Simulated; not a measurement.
# The complex V_O-Pb_Li in Li2O (Fm-3m) at charge +2, part 2 of 2

Wanted: the geometry of V_O-Pb_Li at charge +2 in Li2O (Fm-3m), and the states that it brings. We take a cell of 81 host atoms with 1 site emptied and Pb put on another atom's site.

Plane-wave PAW DFT, PBEsol; relaxation and single points of a defect supercell at fixed charge in a uniform background.

So far: Starting point; Relaxation, PBEsol.

### 3. Levels and charges at this geometry

Level of this step: plane-wave PAW DFT, PBEsol; single point of a charged defect supercell on the structure relaxed with PBEsol; PAW set soft_1.

Defect states can disperse in a cell of this size, so the energy is taken again at a 2×2×2 shifted mesh, on the relaxed structure. This run also reports how far each state near the gap is spread, and the spin density at the nuclei.

The sampling is now a 2×2×2 shifted mesh.

qp2_M1.point/input.yaml

```yaml
crystal:
  checkpoint: "../qp2_M1.relax.run"
  host: checkpoint
total_charge: 2
basis:
  ecutwfc: 420
  xc_grid: 2
hamiltonian:
  xc: pbesol
  pseudopotentials: { kind: paw, paw: { folder: soft_1 }, xc_functional: pbe }
kpoints:
  mp_grid: { grid: [2, 2, 2], shift: [0.5, 0.5, 0.5] }
magnetization:
  spin_polarized: true
  initial_magnetization: 1
  spin_locking: { lock_magnetization: hard }
scf:
  occupations: { method: fermi_dirac, width: 0.01 }
  max_iter: 60
output:
  forces: true
  eigenvalues: true
  charged_corrections:
    epsilon: 2.94
    static_epsilon: 7.44
    defect_position: [0.625, 0.291667, 0.625]
  eigenstates: { localisation: true }
  populations: true
  efg: {}
checkpoint:
  read: "../qp2_M1.relax.run"
  write: "../qp2_M1.point.run"
  compress: false
  write_wavefunctions: false
  write_every: 100000
```

On the command line:

```sh
$ dft run input.yaml --threads 4 --pin off --max-ram 7536MiB --backend cpu --events-out ev --progress --plain --runs-dir out
```

Numbers of over 12 decimals in the logs are rounded to 6 here.

The log of the run:

```text
[...]
Warning: at least one further symmetry operation maps every atom of the structure, as the run holds it, onto an atom to within 2.29e-5 (fractional), and is not used: no operation is sought that the atoms, as the run holds them, miss by more than 2.00e-5, [...]
crystal.checkpoint: the structure is that of <dir>, a `relax` run, at its step 10: its result, under pbesol at a charge of 2 e; 80 atoms read, 0 with a starting moment; crystal.structure_sha256 for this input is
Pb: output.efg is read without spin–orbit coupling, which moves field gradients at and beside such atoms by some per cent and up to a factor of two; PAW files take it under magnetization.noncollinear and magnetization.spin_orbit
[...]
Crystal: 80 atoms, lattice volume = 647.690 Å³
Basis set: ecut = 420 eV, 12627 PW (Γ), exchange–correlation on 144×144×144 points (8 copies of the dense FFT grid, shifted against one another)
Bands: 244, of which v1, the nominal top of the filled ones, is band 164 counted from 1 (163 counted from 0)
Symmetry: 1 space group operations
[...]
k-points: 4 of 8 (time reversal used)
[...]
Stability of the state it starts from, as read at its close in the collinear treatment: not read negative (Ritz values of 1 − χ₀K, real part plus size of imaginary part, from 1.1 to 2.4, by its mixing steps under no symmetry); [...]
Starting moments: Σ|m| = 1 μB on 80 of 80 sites; this step starts from the density that it was given
[...]
iter 1 solved again at ethr=1.45e-6 eV; its pass at ethr=3.10e-3 eV (dr2=4.75e-3 eV) is discarded
[...]
SCF iter   9: F=-37184.164348 eV  HF=-37184.164348 eV  |F-HF|=3.35e-10  |Δ(HF+E_count)|=   2.99e-9  Δρ=1.56e-7 (↑1.53e-7 ↓1.56e-7)  dr2=5.06e-10  dr2_m=1.60e-11  M=1.000 μB ∫|m|=1.075 μB  ethr=1.00e-12  ⟨swp⟩=2.0  Hψ=3292  notcnv=0
SCF 1 converged in 9 iterations: F = -37184.164348 eV  dr2 = 5.06e-10
[...]
SCF converged after 9 iterations
[...]
Magnetization: 1.0000 μB (164.0000 up, 163.0000 down)
Absolute magnetization: 1.0599 μB (∫|ρ↑−ρ↓|, with the PAW one-centre terms)
[...]
Per-site moments (μB) at R_I (Å): [(0.000136481, 0.812025), (1.3766807583052347e-5, 0.796774), (0.000519668, 0.776374), [... 77 left out ...]
Free energy (F): -37184.164348 eV
[...]
Internal energy: -37184.164348 eV  (E = F + TS)
E sigma→0 (E₀):  -37184.164348 eV
Fermi energy:    6.508636 (↑ 6.647537, ↓ 5.045142) eV
[...]
--- Forces (eV/Å), atoms counted from 1 ---
  atom   1  Li     0.00639185    -0.02049513     0.00640022
  atom   2  Li    -0.01232809    -0.00571191    -0.01223957
  [... 28 atoms left out ...]
  atom  31  Pb    -0.01482819    -0.01502163    -0.01542964
  [... 2 atoms left out ...]
  atom  34  Li    -0.00879881    -0.00886201     0.01474333
  [... 5 atoms left out ...]
  atom  40  Li    -0.00885644     0.01475596    -0.00875217
  [... 3 atoms left out ...]
  atom  44  Li    -0.01624946     0.00496733     0.00485872
  atom  45  O      0.02811567    -0.01395152    -0.01395909
  [... 12 atoms left out ...]
  atom  58  Li     0.01474541    -0.00886414    -0.00874320
  [... 3 atoms left out ...]
  atom  62  Li     0.00490917    -0.01626537     0.00482418
  atom  63  O     -0.01411071     0.02813913    -0.01404080
  [... 4 atoms left out ...]
  atom  68  Li     0.00472401     0.00472201    -0.01610149
  atom  69  O     -0.01444199    -0.01439273     0.02825202
  [... 11 atoms left out ...]
  max |Σ_I F_I| component: 1.98e-5 eV/Å
--- PAW observables at the nuclei: V_zz in 10²¹ V/m², potentials from the cell's mean, atoms counted from 1 ---
  [... 60 lines on atoms farther from the defect left out ...]
  atom  31  Pb V_zz =   -61.510809   η = 0.0001   by run symmetry: allowed
            electrostatic potential = -17486.200195 V   contact ρ = 20222661.188208 e/Å³   contact ρ_s (e/Å³): all electrons +71.532455, valence +72.186795
  [... 4 lines on atoms farther from the defect left out ...]
  atom  34  Li V_zz =    +0.300798   η = 0.0095   by run symmetry: allowed
[...]
atom  40  Li V_zz =    +0.300717   η = 0.0093   by run symmetry: allowed
[...]
atom  44  Li V_zz =    +0.459276   η = 0.7342   by run symmetry: allowed
[...]
atom  45  O  V_zz =    +3.436809   η = 0.2003   by run symmetry: allowed
[...]
atom  58  Li V_zz =    +0.300694   η = 0.0092   by run symmetry: allowed
[...]
atom  62  Li V_zz =    +0.459251   η = 0.7343   by run symmetry: allowed
[...]
atom  63  O  V_zz =    +3.437716   η = 0.2003   by run symmetry: allowed
[...]
atom  68  Li V_zz =    +0.459117   η = 0.7349   by run symmetry: allowed
[...]
atom  69  O  V_zz =    +3.442126   η = 0.2000   by run symmetry: allowed
[...]
--- Charged-cell corrections in eV (Makov–Payne, q = +2.000 e, ε = 2.940 of the electrons, 7.440 with the ions) ---
[...]
E_corr1          = +3.270030  (monopole, q²α_M/2εL)
  F Makov-Payne    = n/a  (the rows are of the electrons' constant alone; dft place-levels tells what screens the charge)
[...]
--- Band table (eV; the first three rows and the last of 8) ---
[...]
[... further k-points left out ...]
--- Löwdin populations: 80 sites ---
  site symbol       q [e]    m [muB]
     0     Li      2.2776     0.0000
     1     Li      2.2772     0.0003
  [... 28 atoms left out ...]
    30     Pb     13.7269     0.3877
  [... 2 atoms left out ...]
    33     Li      2.2978     0.0351
  [... 5 atoms left out ...]
    39     Li      2.2978     0.0351
  [... 3 atoms left out ...]
    43     Li      2.2694     0.0023
    44      O      7.0874     0.0750
  [... 12 atoms left out ...]
    57     Li      2.2978     0.0351
  [... 3 atoms left out ...]
    61     Li      2.2694     0.0023
    62      O      7.0874     0.0750
  [... 4 atoms left out ...]
    67     Li      2.2694     0.0023
    68      O      7.0873     0.0749
  [... 11 atoms left out ...]
  spilling = 0.012653 (of n_electrons = 327.000000)
```

Wall time 2.1 min (4 threads of Arm Neoverse V2, shared host); peak memory 3.5 GiB; 7.6 min of CPU time.

Under PBEsol at a 2×2×2 shifted mesh the largest force component on this structure is 0.03 eV/Å.

From eigenstates.tsv, first k-point; energies on the run's zero. The participation number counts the atoms that a state is spread over, of 80; bands count from 0.

```csv
spin,band,energy (eV),occupation,participation,largest share on,share
down,157,3.069,1.00,23.8,O33,0.12
down,158,3.128,1.00,29.6,O74,0.06
down,159,3.128,1.00,29.6,O12,0.06
down,160,3.172,1.00,32.6,O33,0.08
down,161,3.311,1.00,26.5,O60,0.07
down,162,3.311,1.00,26.5,O36,0.06
down,163,6.771,0.00,12.7,Pb31,0.21
down,164,7.375,0.00,10.1,Pb31,0.26
down,165,7.375,0.00,10.1,Pb31,0.26
down,166,8.954,0.00,55.3,Li71,0.06
down,167,9.115,0.00,70.5,Li62,0.03
up,158,3.122,1.00,29.3,O74,0.06
up,159,3.122,1.00,29.3,O27,0.06
up,160,3.156,1.00,29.5,O33,0.09
up,161,3.306,1.00,26.1,O60,0.07
up,162,3.306,1.00,26.1,O36,0.07
up,163,6.136,1.00,12.5,Pb31,0.20
up,164,7.215,0.00,10.2,Pb31,0.26
up,165,7.215,0.00,10.2,Pb31,0.26
up,166,8.629,0.00,29.8,Li71,0.10
up,167,9.039,0.00,67.9,Li68,0.04
up,168,9.039,0.00,67.9,Li44,0.03
```

Under PBEsol at the first k-point of a 2×2×2 shifted mesh, the highest filled state is spin up, spread over 13 of 80 atoms, and the lowest empty one, 0.63 eV above it, is spin down, spread over 13 of 80 atoms.

Valence electrons by atom (Löwdin), nearest atoms first, with the excess over far atoms of the same element, which can also hold differences between inequivalent host sites (the log counts sites from 0):

```csv
atom,distance from the centre (Å),electrons,excess
Pb31,0.60,13.727,-
Li44,2.41,2.269,-0.008
Li68,2.42,2.269,-0.008
Li62,2.42,2.269,-0.008
O45,2.62,7.087,-0.181
O69,2.62,7.087,-0.181
O63,2.62,7.087,-0.181
Li40,2.63,2.298,0.020
```

The largest moments in the atoms' spheres: Pb31 0.07, O45 0.07, O63 0.07, O69 0.07, Li71 0.01, Li58 0.01 μB.

Contact couplings A = (2/3) μ0 ge μB gN μN ρs / (2S h), for each element's most abundant magnetic isotope:

```csv
atom,isotope,distance from the centre (Å),contact spin density (e/Å³),A (MHz)
Pb31,207Pb,0.60,71.5,10052.8
O45,17O,2.62,0.863,-77.6
O63,17O,2.62,0.863,-77.5
O69,17O,2.62,0.862,-77.4
Li71,7Li,3.15,0.0847,21.8
Li58,7Li,2.63,0.0585,15.1
Li40,7Li,2.63,0.0585,15.1
Li34,7Li,2.63,0.0584,15.0
Li17,7Li,4.48,0.0212,5.4
Li79,7Li,4.48,0.0212,5.4
```

### 4. Results

```
charge                                                                 : +2
total moment                                                           : 1.00 μB, locked in the input
energy gained in the first finished relaxation of this state as set up : 4.90 eV, from the randomly displaced start
largest displacement from the ideal sites                              : 0.53 Å
atoms nearest to the centre                                            : Pb 0.60, Li 2.41, Li 2.42, Li 2.42, O 2.62, O 2.62, O 2.62, Li 2.63, Li 2.63, Li 2.63 Å
highest filled state at the first k-point                              : spin up, spread over 13 of 80 atoms
lowest empty state at the first k-point                                : 0.63 eV above it, spin down, spread over 13 of 80 atoms
largest contact hyperfine coupling                                     : 10053 MHz (207Pb, Pb31)
```

What this shows: At charge +2 the cell relaxes by 4.90 eV from its start (a figure that depends in part on that start) in its first finished relaxation; after the last one (PBEsol) atoms stand up to 0.53 Å from the ideal sites; at the first k-point the highest filled state is spread over 13 of 80 atoms and the lowest empty one lies 0.63 eV above it. The energy fell by 4.898 eV from the randomly displaced start; against the sites as typed, Li44 ends farthest off, by 0.53 Å, once the mean shift is taken out. What this leaves open: PBEsol makes the gap too small and tends to spread out bound carriers; spin–orbit coupling, which can matter with heavy atoms, is left out.

[Logs are printed without paths, hosts, clocks, repeated set-up lines and the standing remarks that a program may print on its own settings, such as how far it seeks lower states.]

[Hosts, paths, dates, database ids (printed as entryN), source tags and the programs' standing remarks are cut or masked in the printed files.]

[A defect's name tells the site on which it was built; relaxed atoms can leave that site.]

[For some hosts the program warned that the k-mesh of the response run may be too coarse for force constants and the static dielectric constant; such warnings are not shown here.]
